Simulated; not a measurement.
# ZrO2 (Pca2_1): the host for defect calculations, part 2 of 4

Aim: the runs on the perfect crystal ZrO2 (Pca2_1) that a defect calculation needs first.

Plane-wave PAW DFT, PBEsol; relaxation of the host's cell and atoms; PAW set soft_1 (the session's first sound run).

So far: The structure; Host cell relaxation. The relaxed cell has a, b, c = 5.257, 5.050, 5.071 Å (conventional setting).

**3. Dielectric tensors of the host**

The response to a uniform electric field gives the electronic dielectric tensor.

This step: plane-wave PAW DFPT, PBEsol; dielectric tensors, Born charges and zone-centre modes of the host; PAW set soft_1.

eps/input.yaml

```yaml
crystal:
  lattice:
    - [5.2568723191, 0.0, 0.0]
    - [0.0, 5.0500747996, 0.0]
    - [0.0, 0.0, 5.0705547137]
  atoms:
    - { symbol: Zr, position: [0.0312751481, 0.7328269702, 0.7473252152] }
    - { symbol: Zr, position: [0.5312751481, 0.2671730298, 0.7473252152] }
    - { symbol: Zr, position: [0.9687248519, 0.2671730298, 0.2473252152] }
    - { symbol: Zr, position: [0.4687248519, 0.7328269702, 0.2473252152] }
    - { symbol: O, position: [0.2318567509, 0.4618834947, 0.5000771897] }
    - { symbol: O, position: [0.3671398817, 0.9300448504, 0.608598585] }
    - { symbol: O, position: [0.8671398817, 0.0699551496, 0.608598585] }
    - { symbol: O, position: [0.7318567509, 0.5381165053, 0.5000771897] }
    - { symbol: O, position: [0.1328601183, 0.9300448504, 0.108598585] }
    - { symbol: O, position: [0.7681432491, 0.5381165053, 7.71897e-05] }
    - { symbol: O, position: [0.6328601183, 0.0699551496, 0.108598585] }
    - { symbol: O, position: [0.2681432491, 0.4618834947, 7.71897e-05] }
basis:
  ecutwfc: 420
hamiltonian:
  xc: pbesol
  pseudopotentials: { kind: paw, paw: { folder: soft_1 }, xc_functional: pbe }
kpoints:
  mp_grid: { grid: [5, 5, 5] }
scf:
  occupations: { method: fixed }
  max_iter: 100
phonons:
  method: dfpt
  dielectric: true
  rigid_motions: translations
```

Launch:

```bash
> dft run input.yaml --threads 8 --pin off --max-ram 22609MiB --backend cpu --events-out ev --progress --plain --runs-dir out
```

Numbers of over 12 decimals in the logs are rounded to 6 here.

The program printed:

```text
[...]
Crystal: 12 atoms, lattice volume = 134.611 Å³
Basis set: ecut = 420 eV, 2621 PW (Γ), exchange–correlation on 72×72×72 points (8 copies of the dense FFT grid, shifted against one another)
Bands: 60, of which v1, the nominal top of the filled ones, is band 48 counted from 1 (47 counted from 0)
Symmetry: 4 space group operations
k-points: 63 of 125 (irreducible under 1 space group operation, time reversal used)
[...]
SCF iter   1: F=—  HF=-21023.246885 eV  |F-HF|=—  |Δ(HF+E_count)|=         —  Δρ=5.27e-2  dr2=3.10e0  ethr=3.10e-3  ⟨swp⟩=3.3  Hψ=12530  notcnv=0  defer=505
[...]
SCF iter  11: F=-21023.006553 eV  HF=-21023.006553 eV  |F-HF|=3.64e-12  |Δ(HF+E_count)|=  1.06e-10  Δρ=8.52e-8  dr2=7.97e-12  ethr=1.00e-12  ⟨swp⟩=15.3  Hψ=21952  notcnv=0
SCF 1 converged in 11 iterations: F = -21023.006553 eV  dr2 = 7.97e-12
[...]
NSCF: frozen V_eff on 7 k-points
DFPT response loops at Γ: preconditioner auto → Resta (q_TF=auto, 2.579 Å⁻¹)  ε∞=3.9 (no band partly filled); β = 1.00, the filter's whole step (`scf.mixing.beta` (0.50) is not read by the response loops at its default; [...]
── the response to a field inside a basis, on 6×6×6 k-points: an SCF that follows is theirs, and a resumed run solves both again ──
Bands: 49, of which v1, the nominal top of the filled ones, is band 48 counted from 1 (47 counted from 0)
k-points: 27 of 216 (time reversal used)
[...]
Eigensolver: Dense (27 Hₖ)
SCF iter   1: F=—  HF=-21022.803572 eV  |F-HF|=—  |Δ(HF+E_count)|=         —  Δρ=6.23e-4  dr2=1.49e-4  ethr=1.00e-1
[...]
SCF iter   5: F=-21022.803678 eV  HF=-21022.803678 eV  |F-HF|=8.57e-9  |Δ(HF+E_count)|=   3.14e-7  Δρ=3.36e-6  dr2=1.58e-8  ethr=4.47e-10
SCF 1 converged in 5 iterations: F = -21022.803678 eV  dr2 = 1.58e-8
[...]
SCF converged after 11 iterations
Free energy (F): -21023.006553 eV
[...]
Internal energy: -21023.006553 eV  (E = F + TS)
E sigma→0 (E₀):  -21023.006553 eV
Fermi energy:    11.142304 eV
[...]
--- Band table (eV; the first three rows and the last of 63) ---
[...]
[... further k-points left out ...]
--- Phonons (Γ-DFPT): 9 representative perturbations + reference, on 63 of 125 k-points (Σ response iterations 36) ---
  k mesh reduced under 1 symmetry operation, with k and −k counted as one. Each operation leaves every solved perturbation unchanged. A smaller set is not considered because the run solves the response to a homogeneous field
  ASR residual: 4.351e-5 → 0.000e0 eV/Å²; symmetrization residual: 1.771e-6 eV/Å²
  ASR residual per site (eV/Å²): 4.35e-5 4.35e-5 4.35e-5 4.35e-5 4.12e-5 3.25e-5 3.25e-5 4.12e-5 3.25e-5 4.12e-5 3.25e-5 4.12e-5
  Γ frequencies (cm⁻¹): 0.00 0.00 0.00 123.45 165.69 165.95 182.97 183.24 184.13 191.82 229.06 251.77 291.37 292.53 299.45 303.59 320.52 329.68 337.49 351.11 370.99 386.53 387.07 388.02 441.96 455.91 459.92 497.10 529.20 553.03 559.03 603.37 623.22 654.21 [...]
  ε∞ (high-frequency dielectric tensor):
        5.412936     0.000000    -0.000000
        0.000000     5.728208     0.000000
       -0.000000     0.000000     5.425442
  ε⁰ (static dielectric tensor: ions relaxed, cell fixed):
       22.667511     0.000000    -0.000000
        0.000000    29.017614     0.000000
       -0.000000     0.000000    27.406003
  ε⁰ − ε∞ (ionic part):
       17.254575     0.000000    -0.000000
        0.000000    23.289406     0.000000
       -0.000000     0.000000    21.980561
  softest optical mode at Γ: 123.45 cm⁻¹; the repairs (sum rule, projections) moved no ω² at Γ by more than (1.51 cm⁻¹)²
  Born effective charges Z* (e; rows j = field, columns β = displacement):
    site 0:
         5.31241   -0.03272    0.02570
         0.38281    5.71834   -0.17508
        -0.06341   -0.27742    5.17912
    site 1:
         5.31241    0.03272    0.02570
        -0.38281    5.71834    0.17508
        -0.06341    0.27742    5.17912
    site 2:
         5.31241   -0.03272   -0.02570
         0.38281    5.71834    0.17508
         0.06341    0.27742    5.17912
    site 3:
         5.31241    0.03272   -0.02570
        -0.38281    5.71834   -0.17508
         0.06341   -0.27742    5.17912
    site 4:
        -2.73955   -0.12866   -0.25644
        -0.09167   -2.63555   -0.27993
        -0.30127   -0.19622   -2.59475
    site 5:
        -2.57285   -1.07199    0.32347
        -0.83272   -3.08280   -0.77044
         0.33298   -0.75914   -2.58437
    site 6:
        -2.57285    1.07199    0.32347
         0.83272   -3.08280    0.77044
         0.33298    0.75914   -2.58437
    site 7:
        -2.73955    0.12866   -0.25644
         0.09167   -2.63555    0.27993
        -0.30127    0.19622   -2.59475
    site 8:
        -2.57285    1.07199   -0.32347
         0.83272   -3.08280   -0.77044
        -0.33298   -0.75914   -2.58437
    site 9:
        -2.73955   -0.12866    0.25644
        -0.09167   -2.63555    0.27993
         0.30127    0.19622   -2.59475
    site 10:
        -2.57285   -1.07199   -0.32347
[...]
site 11:
[...]
Z* charge neutrality: 1.182e-2 e pre-enforcement
  solved inside a basis spanned on kpoints, on 6×6×6 k-points, its susceptibility summed on 8×8×8: ε∞ is read to err by 2.2e-2, Z* by 2.0e-2 e (field_mesh: kpoints solves on kpoints); Z* is corrected for what the basis lacks
  optical modes at Γ without the LO–TO term, one row a degenerate level:
      ω (cm⁻¹)  modes    IR ((D/Å)²/amu)
[...]
optical modes at Γ + LO–TO along q̂ = [1.0000, 0.0000, 0.0000]:
      ω (cm⁻¹)  modes    IR ((D/Å)²/amu)
[...]
optical modes at Γ + LO–TO along q̂ = [0.0000, 1.0000, 0.0000]:
      ω (cm⁻¹)  modes    IR ((D/Å)²/amu)
[...]
optical modes at Γ + LO–TO along q̂ = [0.0000, 0.0000, 1.0000]:
      ω (cm⁻¹)  modes    IR ((D/Å)²/amu)
[...]
455.91      1             3.8504
        459.92      1             0.0000
        497.10      1            12.3872
        529.20      1             0.0846
        553.03      1             0.0000
        553.85      1             1.9273
        603.37      1             3.8705
        623.22      1             0.0000
        654.21      1             0.0000
        667.12      1             0.7814
        679.96      1           104.1415
        710.79      1             9.8159
```

Wall time 2.5 min (8 threads of Arm Neoverse V2, shared host); peak memory 2.5 GiB.

Electronic dielectric tensor:

```
5.41 0.00 0.00
0.00 5.73 0.00
0.00 0.00 5.43
```

Static dielectric tensor:

```
22.67  0.00  0.00
 0.00 29.02  0.00
 0.00  0.00 27.41
```

The principal values of the electronic dielectric tensor are 5.41, 5.43 and 5.73. The principal values of the static dielectric tensor are 22.67, 27.41 and 29.02.

**4. Primitive cell on a dense mesh**

A dense mesh gives the host's converged energy, against which the supercell's sampling is tested.

This step: plane-wave PAW DFT, PBEsol; single point of the host's primitive cell on a dense mesh; PAW set soft_1.

dense/input.yaml, as its differences from eps/input.yaml of step 3:

```diff
@@ -20,2 +20,3 @@
   ecutwfc: 420
+  xc_grid: 2
 hamiltonian:
@@ -24,9 +25,5 @@
 kpoints:
-  mp_grid: { grid: [5, 5, 5] }
+  mp_grid: { grid: [5, 6, 6] }
 scf:
-  occupations: { method: fixed }
-  max_iter: 100
-phonons:
-  method: dfpt
-  dielectric: true
-  rigid_motions: translations
+  occupations: { method: fermi_dirac, width: 0.01 }
+  max_iter: 80
```

The program printed:

```text
[...]
Crystal: 12 atoms, lattice volume = 134.611 Å³
Basis set: ecut = 420 eV, 2621 PW (Γ), exchange–correlation on 72×72×72 points (8 copies of the dense FFT grid, shifted against one another)
Bands: 60, of which v1, the nominal top of the filled ones, is band 48 counted from 1 (47 counted from 0)
Symmetry: 4 space group operations
[...]
k-points: 48 of 180 (time reversal used)
[...]
SCF iter   1: F=—  HF=-21023.246729 eV  |F-HF|=—  |Δ(HF+E_count)|=         —  Δρ=5.27e-2  dr2=3.10e0  ethr=3.10e-3  ⟨swp⟩=5.3  Hψ=10650  notcnv=0  defer=9
[...]
SCF iter   9: F=-21023.006439 eV  HF=-21023.006439 eV  |F-HF|=2.04e-9  |Δ(HF+E_count)|=   2.73e-7  Δρ=2.46e-6  dr2=7.95e-9  ethr=1.40e-10  ⟨swp⟩=2.0  Hψ=5232  notcnv=0
SCF 1 converged in 9 iterations: F = -21023.006439 eV  dr2 = 7.95e-9
[...]
SCF converged after 9 iterations
Free energy (F): -21023.006439 eV
[...]
Internal energy: -21023.006439 eV  (E = F + TS)
E sigma→0 (E₀):  -21023.006439 eV
Fermi energy:    13.074065 eV
[...]
```

Elapsed: 4.6 s, on 8 threads; peak memory 0.74 GiB; 34 s of CPU time.

**5. Self-consistent run**

This step: plane-wave PAW DFT, PBEsol; single point of the defect-free supercell, a test of its k-points; PAW set soft_1.

System of this step: ZrO2 (Pca2_1). The cell holds 96 atoms: 32 Zr and 64 O. Its edges and angles: a = 10.514 Å, b = 11.386 Å, c = 10.141 Å, α = 90.0°, β = 90.0°, γ = 62.5°.

pristine.sampling/input.yaml

```yaml
crystal:
  lattice:
    - [10.5137446382, 0.0, 0.0]
    - [5.2568723191, 10.1001495992, 0.0]
    - [0.0, 0.0, 10.1411094273]
  atoms:
    - { symbol: Zr, position: [0.0824308315, 0.8664134851, 0.3736626076] }
    - { symbol: Zr, position: [0.3324308315, 0.3664134851, 0.3736626076] }
    - { symbol: Zr, position: [0.1988443166, 0.1335865149, 0.3736626076] }
    - { symbol: Zr, position: [0.4488443166, 0.6335865149, 0.3736626076] }
    - { symbol: Zr, position: [0.1675691685, 0.6335865149, 0.1236626076] }
    - { symbol: Zr, position: [0.4175691685, 0.1335865149, 0.1236626076] }
    - { symbol: Zr, position: [0.0511556834, 0.3664134851, 0.1236626076] }
    - { symbol: Zr, position: [0.3011556834, 0.8664134851, 0.1236626076] }
    - { symbol: O, position: [0.2504575018, 0.7309417474, 0.2500385948] }
    - { symbol: O, position: [0.5004575018, 0.2309417474, 0.2500385948] }
    - { symbol: O, position: [0.2010587283, 0.9650224252, 0.3042992925] }
    - { symbol: O, position: [0.4510587282, 0.4650224252, 0.3042992925] }
    - { symbol: O, position: [0.1660811534, 0.5349775748, 0.3042992925] }
    - { symbol: O, position: [0.4160811534, 0.0349775748, 0.3042992925] }
    - { symbol: O, position: [0.2313992492, 0.2690582526, 0.2500385948] }
    - { symbol: O, position: [0.4813992492, 0.7690582526, 0.2500385948] }
    - { symbol: O, position: [0.0839188466, 0.9650224252, 0.0542992925] }
    - { symbol: O, position: [0.3339188466, 0.4650224252, 0.0542992925] }
    - { symbol: O, position: [-0.0004575018, 0.7690582526, 3.85948e-05] }
    - { symbol: O, position: [0.2495424982, 0.2690582526, 3.85948e-05] }
    - { symbol: O, position: [0.0489412718, 0.5349775748, 0.0542992925] }
    - { symbol: O, position: [0.2989412718, 0.0349775748, 0.0542992925] }
    - { symbol: O, position: [0.0186007508, 0.2309417474, 3.85948e-05] }
    - { symbol: O, position: [0.2686007508, 0.7309417474, 3.85948e-05] }
    - { symbol: Zr, position: [0.0824308315, 0.8664134851, 0.8736626076] }
    - { symbol: Zr, position: [0.3324308315, 0.3664134851, 0.8736626076] }
    - { symbol: Zr, position: [0.1988443166, 0.1335865149, 0.8736626076] }
    - { symbol: Zr, position: [0.4488443166, 0.6335865149, 0.8736626076] }
    - { symbol: Zr, position: [0.1675691685, 0.6335865149, 0.6236626076] }
    - { symbol: Zr, position: [0.4175691685, 0.1335865149, 0.6236626076] }
[... 60 atom lines left out ...]
    - { symbol: O, position: [0.4995424982, 0.7690582526, 0.5000385948] }
    - { symbol: O, position: [0.7495424982, 0.2690582526, 0.5000385948] }
    - { symbol: O, position: [0.5489412718, 0.5349775748, 0.5542992925] }
    - { symbol: O, position: [0.7989412718, 0.0349775748, 0.5542992925] }
    - { symbol: O, position: [0.5186007508, 0.2309417474, 0.5000385948] }
    - { symbol: O, position: [0.7686007508, 0.7309417474, 0.5000385948] }
basis:
  ecutwfc: 420
  xc_grid: 2
hamiltonian:
  xc: pbesol
  pseudopotentials: { kind: paw, paw: { folder: soft_1 }, xc_functional: pbe }
kpoints:
  mp_grid: { grid: [1, 1, 1], shift: [0.25, 0.25, 0.25] }
scf:
  occupations: { method: fermi_dirac, width: 0.01 }
  max_iter: 80
```

The program printed:

```text
[...]
Crystal: 96 atoms, lattice volume = 1076.888 Å³
Basis set: ecut = 420 eV, 21045 PW (Γ), exchange–correlation on 144×160×144 points (8 copies of the dense FFT grid, shifted against one another)
Bands: 480, of which v1, the nominal top of the filled ones, is band 384 counted from 1 (383 counted from 0)
Symmetry: 8 space group operations
k-points: 1
[...]
SCF iter   1: F=—  HF=-168185.959685 eV  |F-HF|=—  |Δ(HF+E_count)|=         —  Δρ=5.27e-2  dr2=2.48e1  ethr=3.10e-3  ⟨swp⟩=6.0  Hψ=1713  notcnv=0  defer=64
[...]
SCF iter   9: F=-168184.039565 eV  HF=-168184.039565 eV  |F-HF|=1.85e-8  |Δ(HF+E_count)|=   2.32e-6  Δρ=2.65e-6  dr2=7.22e-8  ethr=1.30e-10  ⟨swp⟩=2.0  Hψ=833  notcnv=0
SCF 1 converged in 9 iterations: F = -168184.039565 eV  dr2 = 7.22e-8
[...]
SCF converged after 9 iterations
Free energy (F): -168184.039565 eV
[...]
Internal energy: -168184.039565 eV  (E = F + TS)
E sigma→0 (E₀):  -168184.039565 eV
Fermi energy:    13.033005 eV
[...]
```

Run time: 14 s. Hardware: 8 threads; peak memory 2.6 GiB.

This step gave:

```yaml
energy_over_dense_mesh: 1.24e-4 eV/atom
```

(Part 2 of 4 ends here.)

[Logs are printed without paths, hosts, clocks, repeated set-up lines and the standing remarks that a program may print on its own settings, such as how far it seeks lower states.]

[Hosts, paths, dates, database ids (printed as entryN), source tags and the programs' standing remarks are cut or masked in the printed files.]

[Runs of the host that timed out are not shown.]

[For some hosts the program warned that the k-mesh of the response run may be too coarse for force constants and the static dielectric constant; such warnings are not always shown.]
